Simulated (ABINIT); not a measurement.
## W (Tungsten): heat capacity C_V against temperature, fitted and tested on a withheld row

System: W (Tungsten), 1 W in the cell, space group Im-3m. Cell as run: a = 2.712, b = 2.712, c = 2.712 Å, angles 109.5, 109.5, 109.5°, 1 atoms. From the study “W (Tungsten): phonons and their coupling to the electrons”.

Method: DFT LDA, scalar-relativistic, plane waves, PseudoDojo norm-conserving pseudopotentials (ABINIT 10.8.3). Settings shared by all rows: cutoff 29 Ha, 12×12×12 k-mesh, nonlocal form Legendre, Gaussian occupations, smearing width 0.01 Ha, 4×4×4 q-mesh, DOS mesh 20×20×20. These meshes don't fix the electron-phonon coupling of W (Tungsten): λ on the q mesh runs from 0.28 to 0.41 with the way of summing, weak coupling throughout. The base run prints -0.82 GPa, mostly the error of a finite basis; the relaxation, with a smoothed and higher cutoff, had brought the cell to rest. These are harmonic frequencies at zero temperature: anharmonic shifts and linewidths and thermal expansion are left out. Spin-orbit coupling is left out, which can matter for the heavy elements here.

Harmonic thermodynamic functions per atom, summed over the density of states scaled to three modes an atom; melting is ignored.

Results; the value marked ? is withheld:

```tsv
temperature (K)	heat capacity C_V (J/mol-atom/K)
0	0.00
50	5.96
100	16.13
200	22.21
300	23.68
400	?
500	24.48
600	24.62
700	24.70
800	24.76
900	24.80
1000	24.82
```

Q: What heat capacity C_V should the row at temperature = 400 K hold? Fit a suitable law to the other rows.

**Law.** At high temperature the harmonic heat capacity approaches 3R as C_V = 3R (1 − Θ²/20T² + b/T⁴), a parabola in 1/T², with Θ the second-moment Debye temperature. Only rows above 0.85 × 3R are used. In symbols, C_V = c0 + c1 w + c2 w², w = 10⁴/T², with heat capacity C_V in J/mol-atom/K.

**Fit.** Least squares on 8 rows gives c0 = 24.9402, c1 = -11.6638 and c2 = 2.9708.

```tsv
temperature (K)	w	computed	fit	computed − fit
200	0.25	22.21	22.210	0.000
300	0.11111	23.68	23.681	-0.001
500	0.04	24.48	24.478	0.002
600	0.027778	24.62	24.618	0.002
700	0.020408	24.70	24.703	-0.003
800	0.015625	24.76	24.759	0.001
900	0.012346	24.80	24.797	0.003
1000	0.01	24.82	24.824	-0.004
```

The intercept, 24.94, stands against 3R = 24.94 J/(mol K). From the linear term, Θ = √(−20 × 10⁴ c1 / c0) = 306 K.

**Prediction.** At temperature = 400 K, w = 0.0625, so the law predicts 24.223 J/mol-atom/K. The computed value is 24.22 J/mol-atom/K, within one unit of its last digit of the prediction. The row lies between fitted rows, so this is an interpolation. The miss is of the size of the rounding of the printed values.

Wall times in the study that this comes from, which may hold more runs than are used here (ABINIT, LDA, W, 1 atom, k-mesh 12×12×12, cutoff 29 Ha), on shared hosts:

| run | q-mesh | hardware | wall time |
| --- | --- | --- | --- |
| single point | – | 4 MPI ranks of Intel Xeon Platinum 8375C at 2.90GHz (Ice Lake) | 7.4 s |
| phonons by linear response | 4×4×4 | 4 MPI ranks of Intel Xeon Platinum 8375C at 2.90GHz (Ice Lake) | 20 min |
| phonon density of states | 4×4×4 | 1 thread of Intel Xeon Platinum 8375C at 2.90GHz (Ice Lake) | 0.84 s |

Each time is that of one step. Some steps read the files of earlier runs, which need not all be listed here.

[Host names and launcher messages were left out of these logs when they were recorded.]

[Logs are printed without paths, hosts, clocks, repeated set-up lines and the standing remarks that a program may print on its own settings, such as how far it seeks lower states.]

[Hosts, paths, dates, database ids (printed as entryN), source tags and the programs' standing remarks are cut or masked in the printed files.]
